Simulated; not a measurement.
# EuCuSn2: parallel and opposed starts, part 2 of 2

A self-consistent run ends on one state, which hangs on the start. Several orders of EuCuSn2 are therefore started and their energies compared.

Plane-wave spin-polarised DFT; first run at PBE with U = 6 eV on Eu f; each input names its own settings.

So far. Step 2 (Order 1, typed as ferro ++): The run ends ferromagnetic, with moments up to 6.96 μB.

**3. Start 2: antiferro q=(0,1/2,1/2) +−+−**

Level of this step: PBE with U = 6 eV on Eu f; plane-wave spin-polarised DFT, collinear, default PAW files, self-consistent single point.

Wavevectors q are in fractions of the reciprocal vectors of the first cell as typed.

Now an order with opposed moments, at the same cutoff and smearing.

This order needs a doubled cell of 16 atoms.

Input file input.yaml:

```yaml
crystal:
  lattice:
    - [2.25828677, -9.61022463, 0.0]
    - [4.51657354, 19.22044926, 0.0]
    - [2.25828677, 9.61022463, 4.51001969]
  atoms:
    - { symbol: Eu, position: [0.60793767, 0.821031165, 0.75], spin: 7.0 }
    - { symbol: Eu, position: [0.60793767, 0.321031165, 0.75], spin: -7.0 }
    - { symbol: Eu, position: [0.39206233, 0.178968835, 0.25], spin: 7.0 }
    - { symbol: Eu, position: [0.39206233, 0.678968835, 0.25], spin: -7.0 }
    - { symbol: Cu, position: [0.17488715, 0.28755642, 0.25] }
    - { symbol: Cu, position: [0.17488715, 0.78755642, 0.25] }
    - { symbol: Cu, position: [0.82511284, 0.712443575, 0.75] }
    - { symbol: Cu, position: [0.82511284, 0.212443575, 0.75] }
    - { symbol: Sn, position: [0.24932, 0.00034, 0.75] }
    - { symbol: Sn, position: [0.24932, 0.50034, 0.75] }
    - { symbol: Sn, position: [0.75068, 0.99966, 0.25] }
    - { symbol: Sn, position: [0.75068, 0.49966, 0.25] }
    - { symbol: Sn, position: [0.04332241, 0.353338795, 0.25] }
    - { symbol: Sn, position: [0.04332241, 0.853338795, 0.25] }
    - { symbol: Sn, position: [0.95667759, 0.646661205, 0.75] }
    - { symbol: Sn, position: [0.95667759, 0.146661205, 0.75] }
magnetization:
  spin_polarized: true
kpoints:
  mp_grid: { grid: [8, 4, 8] }
hamiltonian:
  xc: pbe
  hubbard:
    sites: [{ species: Eu, l: f, u_eff: 6.0 }]
    projectors: ortho-atomic
scf:
  occupations: { method: fermi_dirac, width: 0.15 }
  lower_state_search: "off"
checkpoint:
  write: ground.run
  compress: false
  write_wavefunctions: false
  write_every: 100000
```

Run with:

```sh
$ dft run input.yaml --threads 4 --pin off --max-ram 8192MiB --backend cpu --events-out ev --progress --plain --runs-dir out
```

Numbers of over 12 decimals in the logs are rounded to 6 here.

Log:

```text
basis.fft_grid_basis auto: the FFT boxes are laid along the combinations [[1, 1, -1], [-1, 0, -1], [-1, 0, 0]] of the cell's own vectors, 6.383, 6.383 and 9.872 Å long. The dense box has 45×45×72 points. Along the cell's own vectors, as sized, it would have 72×135×75, 5.00 times as many. basis.fft_grid_basis: typed keeps the cell's own vectors: state it where this run's energies or levels are differenced outside the engine with another run's, or held beside a run that keeps those vectors.
band count auto-derived: 174, from the close of a first SCF at 171 (N_el = 256.0; filled up to band 128; 171 by the electrons, moments and atoms)
Engine: dft, aarch64-unknown-linux-gnu
Pseudopotentials: kind: paw
Pseudopotential: Eu, paw, valence charge 17, recommended cutoff 420 eV (normal), Eu.paw
Pseudopotential: Cu, paw, valence charge 19, recommended cutoff 420 eV (normal), Cu.paw
Pseudopotential: Sn, paw, valence charge 14, recommended cutoff 420 eV (normal), Sn.paw
Functional definition: PBE
  parameter kappa = 0.804
  parameter beta = 0.066725
  exchange = pbe_x(kappa = kappa, mu = beta*pi^2/3)
  correlation = pbe_c(beta = beta)
Error: memory limit exceeded: the `cold-start seed` phase of `preliminary scf` needs 8.42 GiB against the run's memory maximum of 8.00 GiB; largest carriers: wavefunctions 5.15 GiB, hubbard atomic tables 2.71 GiB, unmodelled-tail allowance 0.36 GiB, ion tables 0.11 GiB, plane-wave basis 0.06 GiB; a later phase of this entry needs more than this one; wavefunction blocks cannot be spilled: the DFT+U terms tabulate every k-point at once
with nothing else changed it takes a maximum of at least 8.42 GiB, with nothing to spare, and 9.26 GiB leaves up to a tenth: --max-ram 9.26GiB where that set the maximum, else more of the term that did, and with no share typed, where 9.26 GiB is over 0.88 of the host's memory or its container's limit, a share of 0.88 or more that holds the maximum too (--max-ram-frac F), where one does; The budget is ten elevenths of [...]
`preliminary scf` is the first of a solve's two SCFs, on fewer bands: with scf.n_extra_bands typed, at a count that the run does not raise, a solve makes one SCF (not on a resume, whose deck is fixed)
```

Wall time 0.67 s (4 threads of Arm Neoverse V1, shared host); peak memory 0.28 GiB.

The program refused the input before any cycle.

The program's message: “Error: memory limit exceeded: the `cold-start seed` phase of `preliminary scf` needs 8.42 GiB against the run's memory maximum of 8.00 GiB; largest carriers: wavefunctions 5.15 GiB, hubbard atomic tab …”

The program's reason: memory limit exceeded: the `cold-start seed` phase of `preliminary scf` needs 8.42 GiB against the run's memory maximum of 8.00 GiB.

**4. Run 3 (antiferro +−)**

A self-consistent run from these starting moments shows which magnetic state they lead to.

input.yaml, the sections that differ from step 3:

```yaml
crystal:
  lattice:
    - [2.25828677, -9.61022463, 0.0]
    - [2.25828677, 9.61022463, 0.0]
    - [0.0, 0.0, 4.51001969]
  atoms:
    - { symbol: Eu, position: [0.60793767, 0.39206233, 0.75], spin: 7.0 }
    - { symbol: Eu, position: [0.39206233, 0.60793767, 0.25], spin: -7.0 }
    - { symbol: Cu, position: [0.17488715, 0.82511284, 0.25] }
    - { symbol: Cu, position: [0.82511284, 0.17488715, 0.75] }
    - { symbol: Sn, position: [0.24932, 0.75068, 0.75] }
    - { symbol: Sn, position: [0.75068, 0.24932, 0.25] }
    - { symbol: Sn, position: [0.04332241, 0.95667759, 0.25] }
    - { symbol: Sn, position: [0.95667759, 0.04332241, 0.75] }
kpoints:
  mp_grid: { grid: [8, 8, 8] }
# magnetization, hamiltonian, scf, checkpoint: as in step 3
```

Log:

```text
[...]
Crystal: 8 atoms, lattice volume = 195.759 Å³
Basis set: ecut = 420 eV, 3829 PW (Γ), FFT grids on a1+a2, a2, a3
Bands: 86, of which v1, the nominal top of the filled ones, is band 64 counted from 1 (63 counted from 0)
Symmetry: 4 space group operations
[...]
k-points: 105 of 512 (time reversal used)
[...]
k-point 1 ↑: bands = [... 60 lower, 10.5310, 11.1051, 11.2150, 12.1742, 13.1618, 13.6632, 13.7649, 14.0964, ... 20 higher]
  k-point 2 ↑: bands = [... 60 lower, 10.6857, 11.3019, 11.4594, 11.6534, 13.0898, 13.4293, 13.8705, 14.0278, ... 20 higher]
  k-point 104 ↓: bands = [... 60 lower, 10.2112, 11.2141, 11.4145, 12.4919, 12.6464, 12.6561, 12.7376, 14.0339, ... 20 higher]
Occupation matrices written to <dir>
[key lines of the parts left out:]
SCF converged after 20 iterations (17 of them on 86 bands)
Magnetization: -0.0000 μB (64.0000 up, 64.0000 down)
Free energy (F): -54883.157256 eV
Fermi energy:    11.948104 eV
```

The job ended after 5.1 min (4 threads; peak memory 3 GiB).

Site moment by atom:

```csv
atom,site moment (μB)
Eu1,6.97
Eu2,-6.97
Cu3,0.00
Cu4,0.00
Sn5,0.00
Sn6,0.00
Sn7,0.00
Sn8,0.00
```

The run ends antiferromagnetic, with moments up to 6.97 μB, 0.844 meV an atom below the first run in free energy.

**5. Order 4, typed as antiferro q=(0,1/2,0) +−+−**

This order needs a doubled cell of 16 atoms.

input.yaml, the sections that differ from step 4:

```yaml
crystal:
  lattice:
    - [2.25828677, -9.61022463, 0.0]
    - [4.51657354, 19.22044926, 0.0]
    - [0.0, 0.0, 4.51001969]
  atoms:
    - { symbol: Eu, position: [0.60793767, 0.196031165, 0.75], spin: 7.0 }
    - { symbol: Eu, position: [0.60793767, 0.696031165, 0.75], spin: -7.0 }
    - { symbol: Eu, position: [0.39206233, 0.303968835, 0.25], spin: 7.0 }
    - { symbol: Eu, position: [0.39206233, 0.803968835, 0.25], spin: -7.0 }
    - { symbol: Cu, position: [0.17488715, 0.41255642, 0.25] }
    - { symbol: Cu, position: [0.17488715, 0.91255642, 0.25] }
    - { symbol: Cu, position: [0.82511284, 0.087443575, 0.75] }
    - { symbol: Cu, position: [0.82511284, 0.587443575, 0.75] }
    - { symbol: Sn, position: [0.24932, 0.37534, 0.75] }
    - { symbol: Sn, position: [0.24932, 0.87534, 0.75] }
    - { symbol: Sn, position: [0.75068, 0.12466, 0.25] }
    - { symbol: Sn, position: [0.75068, 0.62466, 0.25] }
    - { symbol: Sn, position: [0.04332241, 0.478338795, 0.25] }
    - { symbol: Sn, position: [0.04332241, 0.978338795, 0.25] }
    - { symbol: Sn, position: [0.95667759, 0.021661205, 0.75] }
    - { symbol: Sn, position: [0.95667759, 0.521661205, 0.75] }
kpoints:
  mp_grid: { grid: [8, 4, 8] }
# magnetization, hamiltonian, scf, checkpoint: as in step 4
```

Log:

```text
[...]
preconditioner: auto → Kerker (q_TF=auto, 2.542 Å⁻¹)  [metal: Δε(μ)=0.018 eV  Ē_g=16.317 eV  σ=0.150 eV  W_gap=0.03  n_scr=98 (ndim 8)  ℏωp=27.6 eV  f_vac=0.000  D(μ)=5.47/eV (n_scr^D=26)]
spin=Collinear: Kerker preconditioning applied to the charge; magnetization (m = ρ↑ − ρ↓) channel mixes plain (no charge-response kernel on spin).
[key lines of the parts left out:]
SCF converged after 17 iterations
Magnetization: 0.0000 μB (128.0000 up, 128.0000 down)
Free energy (F): -109766.305033 eV
Fermi energy:    11.949744 eV
```

Wall time 6.5 min (4 threads); peak memory 7.1 GiB.

The run was cut off at the time limit after its SCF loop had closed; no result of it is taken.

**6. Energies of the orders**

Lowest of the starts tried; no proof of the ground state. Ranking, by row:

```csv
typed order,final state,order kept,energy over the lowest (meV an atom),energy (meV a magnetic atom),largest moment (μB),net moment (μB a cell),atoms
antiferro +-,antiferromagnetic,yes,0,0,6.97,0,8
ferro ++,ferromagnetic,yes,0.844,3.377,6.961,14.16,8
```

**7. What came out**

```json
{
 "lowest state found": "antiferromagnetic (typed antiferro +−)",
 "largest site moment in that state": "6.97 μB",
 "net moment a cell in that state": "0 μB",
 "next state": "ferromagnetic, 3.38 meV a magnetic atom higher"
}
```

Of the runs that finished, the antiferromagnetic state from the start «antiferro +−» lies lowest, with moments up to 6.97 μB, 3.4 meV a magnetic atom below the next, a ferromagnetic state. The moments on Eu change by no more than 1 % between the orders, so they keep their size. Not in the ranking, since the run did not finish: «antiferro q=(0,1/2,1/2) +−+−» and «antiferro q=(0,1/2,0) +−+−».

What this leaves open: Only free energies at a smearing of 0.15 eV are compared; with states at the Fermi level the differences shift at zero width. Only 2 distinct collinear end states were compared; further patterns, canted and longer-period orders are not in the ranking. The cell is a computed entry of a database, at its computed volume; whether it is the phase that this substance takes at low temperature was not checked, so the results belong to this structure alone. The program's own search for lower states was off in the run that this rests on. The 4f shell is half filled, so it carries no orbital moment to first order.

[Logs and program files are shortened in this print: banners, set-up blocks, solver, clock and traceback lines can be left out without a mark of their own.]

[Logs are printed without paths, hosts, clocks, repeated set-up lines and the standing remarks that a program may print on its own settings, such as how far it seeks lower states.]

[Hosts, paths, dates, database ids (printed as entryN), source tags and the programs' standing remarks are cut or masked in the printed files.]

[Where a cell is said to come from a database of computed structures, the database is the Materials Project.]
